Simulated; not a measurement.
# The substitutional impurity Ga_Zn in ZnO (P6_3mc) at charge +1, part 2 of 2

How does the lattice of ZnO (P6_3mc) respond to Ga_Zn at charge +1, and which states lie at the filling edge? The model is a cell of 72 host atoms with 1 Zn taken out and 1 Ga put in.

Plane-wave PAW DFT, r2SCAN; relaxation and single points of a defect supercell at fixed charge in a uniform background.

So far: The structure; Geometry, r2SCAN.

## 3. Single point

Level of this step: plane-wave PAW DFT, r2SCAN; single point of a charged defect supercell on the structure relaxed with r2SCAN; PAW set soft_1.

Defect states can disperse in a cell of this size, so the energy is taken again at a 2×2×2 shifted mesh, on the relaxed structure. This run also reports how far each state near the gap is spread.

The sampling is now a 2×2×2 shifted mesh.

The input, qp1.point/input.yaml:

```yaml
crystal:
  checkpoint: "../qp1.relax.run"
  host: checkpoint
total_charge: 1
basis:
  ecutwfc: 500
  xc_grid: 2
hamiltonian:
  xc: r2scan
  pseudopotentials: { kind: paw, paw: { folder: soft_1 } }
kpoints:
  mp_grid: { grid: [2, 2, 2], shift: [0.5, 0.5, 0.5] }
scf:
  occupations: { method: fermi_dirac, width: 0.01 }
  max_iter: 80
output:
  forces: true
  eigenvalues: true
  charged_corrections:
    epsilon: [5.3, 5.3, 5.34]
    static_epsilon: [10.07, 10.07, 10.93]
    defect_position: [0.444444, 0.555556, 0.500209]
  eigenstates: { localisation: true }
  populations: true
  band_densities: [{ bands: [v1, v1] }, { bands: [c1, c1] }]
  write_density: true
  write_potential: true
  volumetric_format: npy
checkpoint:
  read: "../qp1.relax.run"
  write: "../qp1.point.run"
  compress: false
  write_wavefunctions: false
  write_every: 100000
```

Launch:

```console
> dft run input.yaml --threads 4 --pin off --max-ram 15073MiB --backend cpu --events-out ev --progress --plain --runs-dir out
```

Numbers of over 12 decimals in the logs are rounded to 6 here.

What it wrote:

```text
[...]
crystal.checkpoint: the structure is that of <dir>, a `relax` run, at its step 6: its result, under r2scan at a charge of 1 e; 72 atoms read, 0 with a starting moment; crystal.structure_sha256 for this input is
[...]
Crystal: 72 atoms, lattice volume = 850.248 Å³
Basis set: ecut = 500 eV, 21561 PW (Γ), exchange–correlation on 144×144×160 points (8 copies of the dense FFT grid, shifted against one another)
Bands: 396, of which v1, the nominal top of the filled ones, is band 324 counted from 1 (323 counted from 0)
Symmetry: 1 space group operations
[...]
k-points: 4 of 8 (time reversal used)
[...]
Stability of the state it starts from, as read at its close in the unpolarized treatment: not read negative (Ritz values of 1 − χ₀K, real part plus size of imaginary part, from 0.97 to 1.4, by its mixing steps under no symmetry)
[...]
SCF iter   7: F=-140691.480460 eV  HF=-140691.480460 eV  |F-HF|=6.33e-8  |Δ(HF+E_count)|=   1.10e-8  Δρ=3.24e-6  dr2=6.31e-8  dr2_τ=2.17e-9  ethr=1.54e-11  ⟨swp⟩=6.5  Hψ=10741  notcnv=0
SCF 1 converged in 7 iterations: F = -140691.480460 eV  dr2 = 6.31e-8
[...]
SCF converged after 7 iterations
Free energy (F): -140691.480460 eV
[...]
Internal energy: -140691.480460 eV  (E = F + TS)
E sigma→0 (E₀):  -140691.480460 eV
Fermi energy:    7.902228 eV
[...]
--- Forces (eV/Å), atoms counted from 1 ---
  atom   1  Zn    -0.00982905     0.00658988     0.00905695
  atom   2  Zn     0.00940367    -0.00443037     0.00875042
  [... 6 atoms left out ...]
  atom   9  Zn    -0.00498599     0.00504488     0.00976885
  [... 1 atom left out ...]
  atom  11  O      0.00661682     0.00614414    -0.00583330
  [... 1 atom left out ...]
  atom  13  Zn    -0.01035417     0.00442901     0.00840196
  [... 21 atoms left out ...]
  atom  35  O     -0.00873033     0.00531290    -0.00487180
  atom  36  O     -0.00005151    -0.00042391    -0.01197354
  atom  37  Zn    -0.01022277     0.00536812     0.00501161
  atom  38  Ga     0.00366382    -0.00317005    -0.00488873
  [... 1 atom left out ...]
  atom  40  O      0.00393081    -0.00330519    -0.00600428
  [... 2 atoms left out ...]
  atom  43  O     -0.00193253    -0.00809637    -0.00639304
  [... 1 atom left out ...]
  atom  45  Zn    -0.00954957     0.00756369     0.00783042
  [... 27 atoms left out ...]
  max |Σ_I F_I| component: 2.34e-2 eV/Å
[...]
F Makov-Payne    = n/a  (the rows are of the electrons' constant alone; dft place-levels tells what screens the charge)
[...]
--- Band table (eV) ---
[...]
[... further k-points left out ...]
--- Löwdin populations: 72 sites ---
  site symbol       q [e]
     0     Zn     10.5130
     1     Zn     10.5159
  [... 6 atoms left out ...]
     8     Zn     10.5077
  [... 1 atom left out ...]
    10      O      7.0905
  [... 1 atom left out ...]
    12     Zn     10.5082
  [... 21 atoms left out ...]
    34      O      7.0907
    35      O      7.3039
    36     Zn     10.5084
    37     Ga     12.0648
  [... 1 atom left out ...]
    39      O      7.0931
  [... 2 atoms left out ...]
    42      O      7.0905
  [... 1 atom left out ...]
    44     Zn     10.5082
  [... 27 atoms left out ...]
  spilling = 0.008848 (of n_electrons = 648.000000)
--- Band densities, each state counted as filled ---
  window                                       electrons  max residual (eV)  cut levels
  bands: [v1, v1]                               2.000000             3.3e-9           0
  bands: [c1, c1]                               2.000000             2.6e-5           0
```

It took 2.9 min on 4 threads of Arm Neoverse V2, shared host; peak memory 7.4 GiB; 11 min of CPU time.

Reading the cycles: dr2 is the Hartree energy of the density residual (eV), the measure of convergence; HF is the Harris–Foulkes estimate of the energy, which meets the free energy F at convergence.

Under r2SCAN at a 2×2×2 shifted mesh the largest force component on this structure is 0.01 eV/Å.

States next to the filling edge at the first k-point, on the run's own zero (eigenstates.tsv). The participation number counts the atoms that a state is spread over, of 72; bands count from 0.

| spin | band | energy (eV) | occupation | participation | largest share on | share |
| --- | --- | --- | --- | --- | --- | --- |
| both | 318 | 6.472 | 2.00 | 50.8 | O4 | 0.05 |
| both | 319 | 6.522 | 2.00 | 51.7 | O47 | 0.04 |
| both | 320 | 6.530 | 2.00 | 46.6 | O63 | 0.04 |
| both | 321 | 6.552 | 2.00 | 50.5 | O39 | 0.05 |
| both | 322 | 6.673 | 2.00 | 55.6 | O20 | 0.03 |
| both | 323 | 6.759 | 2.00 | 51.8 | O55 | 0.04 |
| both | 324 | 9.520 | 0.00 | 70.6 | O35 | 0.02 |
| both | 325 | 10.371 | 0.00 | 57.5 | Ga38 | 0.03 |
| both | 326 | 10.438 | 0.00 | 59.2 | O59 | 0.02 |
| both | 327 | 10.689 | 0.00 | 69.8 | O39 | 0.02 |
| both | 328 | 11.300 | 0.00 | 55.9 | O55 | 0.03 |

Under r2SCAN at the first k-point of a 2×2×2 shifted mesh, the highest filled state is spread over 52 of 72 atoms, and the lowest empty one, 2.76 eV above it, is spread over 71 of 72 atoms.

Valence electrons by atom (Löwdin), nearest atoms first, with the excess over far atoms of the same element, which can also hold differences between inequivalent host sites (the log counts sites from 0):

| atom | distance from the centre (Å) | electrons | excess |
| --- | --- | --- | --- |
| Ga38 | 0.00 | 12.065 | - |
| O35 | 1.87 | 7.091 | -0.218 |
| O11 | 1.87 | 7.090 | -0.219 |
| O40 | 1.87 | 7.093 | -0.216 |
| O43 | 1.87 | 7.090 | -0.219 |
| O36 | 3.22 | 7.304 | -0.005 |
| Zn13 | 3.22 | 10.508 | -0.007 |
| Zn45 | 3.23 | 10.508 | -0.007 |

Smooth density of the highest filled band in the ac plane at fractional y = 0.556, through the centre, with atoms of Zn and O and Ga within 0.45 Å of it.

Ten steps, logarithmic in the rise over the least value, from '0' (-0.01 × 1e-2 Å⁻³) to '9' (8.73 × 1e-2 Å⁻³), each cell a mean:
```
137851233126741233137851233
200001343200001233200001344
100001222100000122100001222
000000000000000000000000000
000000000000000000000000000
011011000000000010011011011
135653100023331000145652100
247763100135652000247763100
123232000123231000123232000
000000000000000000000000000
001210000000000000001210000
025631000001100000025641000
014520011001100111014530121
100000011000000111000000122
000000000000000000000000111
000000000000000000000000000
000000010000000010000000011
111121111111121111111121121
246663101246663101246763111
258874100257764100258874100
133232100123132000133232000
000000000000000000000000000
013321000013321000013321000
148972111138962111148973111
```
Columns run along a (9.7 Å), rows up along c (10.4 Å). Atoms in or near the plane, at fractional coordinates: Zn at (0.11, 0.00), O at (0.11, 0.19), Zn at (0.11, 0.50), O at (0.11, 0.69), Zn at (0.44, 0.00), O at (0.44, 0.19), Ga at (0.44, 0.50), O at (0.44, 0.68), Zn at (0.78, 0.00), O at (0.78, 0.19), Zn at (0.78, 0.50), O at (0.78, 0.69).

Smooth density of the lowest empty band in the ac plane at fractional y = 0.556, through the centre, with atoms of Zn and O and Ga within 0.45 Å of it.

Values in units of 1e-2 Å⁻³, 13 rows by 16 columns, each cell a mean:
```
 0.1  0.2  0.2  0.1  0.1  0.1  0.2  0.2  0.1  0.1  0.1  0.1  0.2  0.1  0.1  0.1
 0.1  0.2  0.2  0.1  0.1  0.1  0.2  0.3  0.2  0.1  0.1  0.2  0.2  0.2  0.1  0.1
 0.2  0.1  0.1  0.2  0.4  0.3  0.2  0.2  0.3  0.4  0.3  0.2  0.1  0.1  0.3  0.3
 0.1  1.3  1.3  0.1  0.3  0.2  0.5  1.1  0.2  0.3  0.2  0.4  1.8  0.5  0.2  0.3
 0.1  1.0  1.0  0.1  0.2  0.1  0.9  2.1  0.3  0.2  0.2  0.3  1.4  0.4  0.1  0.2
 0.2  0.1  0.2  0.3  0.2  0.3  0.3  0.2  0.4  0.3  0.2  0.2  0.1  0.2  0.2  0.2
 0.2  0.4  0.3  0.2  0.1  0.2  0.1 -0.8  0.4  0.1  0.1  0.2  0.5  0.2  0.1  0.1
 0.1  0.3  0.3  0.2  0.1  0.1  0.4  0.5  0.2  0.1  0.1  0.2  0.3  0.3  0.1  0.1
 0.2  0.2  0.2  0.2  0.2  0.2  0.2  0.2  0.2  0.2  0.2  0.2  0.2  0.2  0.2  0.2
 0.1  0.4  0.4  0.2  0.4  0.2  0.3  0.6  0.1  0.3  0.3  0.2  0.6  0.2  0.2  0.3
 0.1  1.8  1.8  0.1  0.2  0.1  1.1  2.3  0.3  0.2  0.1  0.5  2.5  0.7  0.1  0.2
 0.1  0.2  0.2  0.2  0.2  0.2  0.1  0.2  0.2  0.2  0.2  0.1  0.2  0.1  0.2  0.2
 0.2  0.3  0.3  0.2  0.2  0.2  0.2  0.4  0.2  0.2  0.2  0.2  0.4  0.2  0.2  0.1
```
Columns run along a (9.7 Å), rows up along c (10.4 Å). Atoms in or near the plane, at fractional coordinates: Zn at (0.11, 0.00), O at (0.11, 0.19), Zn at (0.11, 0.50), O at (0.11, 0.69), Zn at (0.44, 0.00), O at (0.44, 0.19), Ga at (0.44, 0.50), O at (0.44, 0.68), Zn at (0.78, 0.00), O at (0.78, 0.19), Zn at (0.78, 0.50), O at (0.78, 0.69).

Electrostatic potential energy in the ac plane at fractional y = 0.556, through the centre, with atoms of Zn and O and Ga within 0.45 Å of it. With pseudopotentials it is smooth inside the atoms' cores, unlike the true potential.

Values in eV, 13 rows by 16 columns, each cell a mean:
```
  0 -30 -27   3  10   7 -21 -33  -6  10  10 -10 -34 -18   8  10
 11   9   9  11  11  11   9   8  10  11  11  10   8  10  11  11
  9  11  11   9   5   8  11  11  10   6   7  10  11  11   7   5
  6 -20 -18   7   3   7  -7 -19   3   5   5  -1 -25  -7   6   3
  9 -14 -12  10  10  10 -10 -24   3  10  10   3 -19  -3  10  10
  4 -18 -15   6  10   7   3   4   3   9  10  -2 -21  -8   9  11
 -8 -45 -41  -1   9   3   8  11   3   8   8 -20 -47 -33   6  10
  7  -6  -4   9  10   8   3   3   5  10  10   4  -8   0  10  11
 10  11  11  10   9  10  10  10  10   9  10  11  11  11  10   9
  8  -1   0   7   1   7   3  -3   7   3   4   7  -3   5   6   2
  6 -28 -25   7   7   9 -17 -32  -1   8   8  -4 -33 -12   9   8
 10  -1   1  10  11  10   3  -3   8  11  11   7  -4   5  11  11
 -4 -40 -37   0  10   5 -31 -43 -13  10   9 -18 -43 -26   7  10
```
Columns run along a (9.7 Å; values clipped at the 3rd and 97th percentile), rows up along c (10.4 Å). Atoms in or near the plane, at fractional coordinates: Zn at (0.11, 0.00), O at (0.11, 0.19), Zn at (0.11, 0.50), O at (0.11, 0.69), Zn at (0.44, 0.00), O at (0.44, 0.19), Ga at (0.44, 0.50), O at (0.44, 0.68), Zn at (0.78, 0.00), O at (0.78, 0.19), Zn at (0.78, 0.50), O at (0.78, 0.69).

From the caveats of place-levels on the r2SCAN run of this state at a 2×2×2 shifted mesh, each cut to its opening words:

- charge +1: it parts from the run at its places by a charge that spreads by about 3.4 Å along one vector (1.5 Å or more is wide), by its potential at epsilon [5.3, 5.3, [...]

## 4. What came out

| Quantity | Value |
| --- | --- |
| charge | +1 |
| total moment | none, the run has no spin polarisation |
| energy gained in the first finished relaxation of this state as set up | 1.56 eV, from the randomly displaced start |
| largest displacement from the ideal sites | 0.10 Å |
| neighbours of Ga38 | O 1.87, O 1.87, O 1.87, O 1.87, O 3.22, Zn 3.23, Zn 3.23, Zn 3.23, Zn 3.23, Zn 3.23, Zn 3.24, Zn 3.26, Zn 3.26, Zn 3.26 Å |
| move of Ga38 off its site | 0.00 Å |
| highest filled state at the first k-point | spread over 52 of 72 atoms |
| lowest empty state at the first k-point | 2.76 eV above it, spread over 71 of 72 atoms |

In words: At charge +1 the cell relaxes by 1.56 eV from its start (a figure that depends in part on that start) in its first finished relaxation; after the last one (r2SCAN) atoms stand up to 0.10 Å from the ideal sites; at the first k-point the highest filled state is spread over 52 of 72 atoms and the lowest empty one lies 2.76 eV above it. place-levels (r2SCAN) holds charge +1 at 0 μB, and puts (+1/0) at 1.26 eV (with band filling) above the valence top, with a gap of 1.23 eV. The energy fell by 1.558 eV from the randomly displaced start; against the sites as typed, O35 ends farthest off, by 0.10 Å, once the mean shift is taken out. Against a neutral run at the same places, place-levels reads the difference in charge as wide (3.41 Å where it is widest against the cell, wide from 1.46 Å); the carrier so read can be that of either run. Keep in mind: r2SCAN makes the gap too small and tends to spread out bound carriers.

[Logs are printed without paths, hosts, clocks, repeated set-up lines and the standing remarks that a program may print on its own settings, such as how far it seeks lower states.]

[Hosts, paths, dates, database ids (printed as entryN), source tags and the programs' standing remarks are cut or masked in the printed files.]

[A defect's name tells the site on which it was built; relaxed atoms can leave that site.]

[For some hosts the program warned that the k-mesh of the response run may be too coarse for force constants and the static dielectric constant; such warnings are not shown here.]
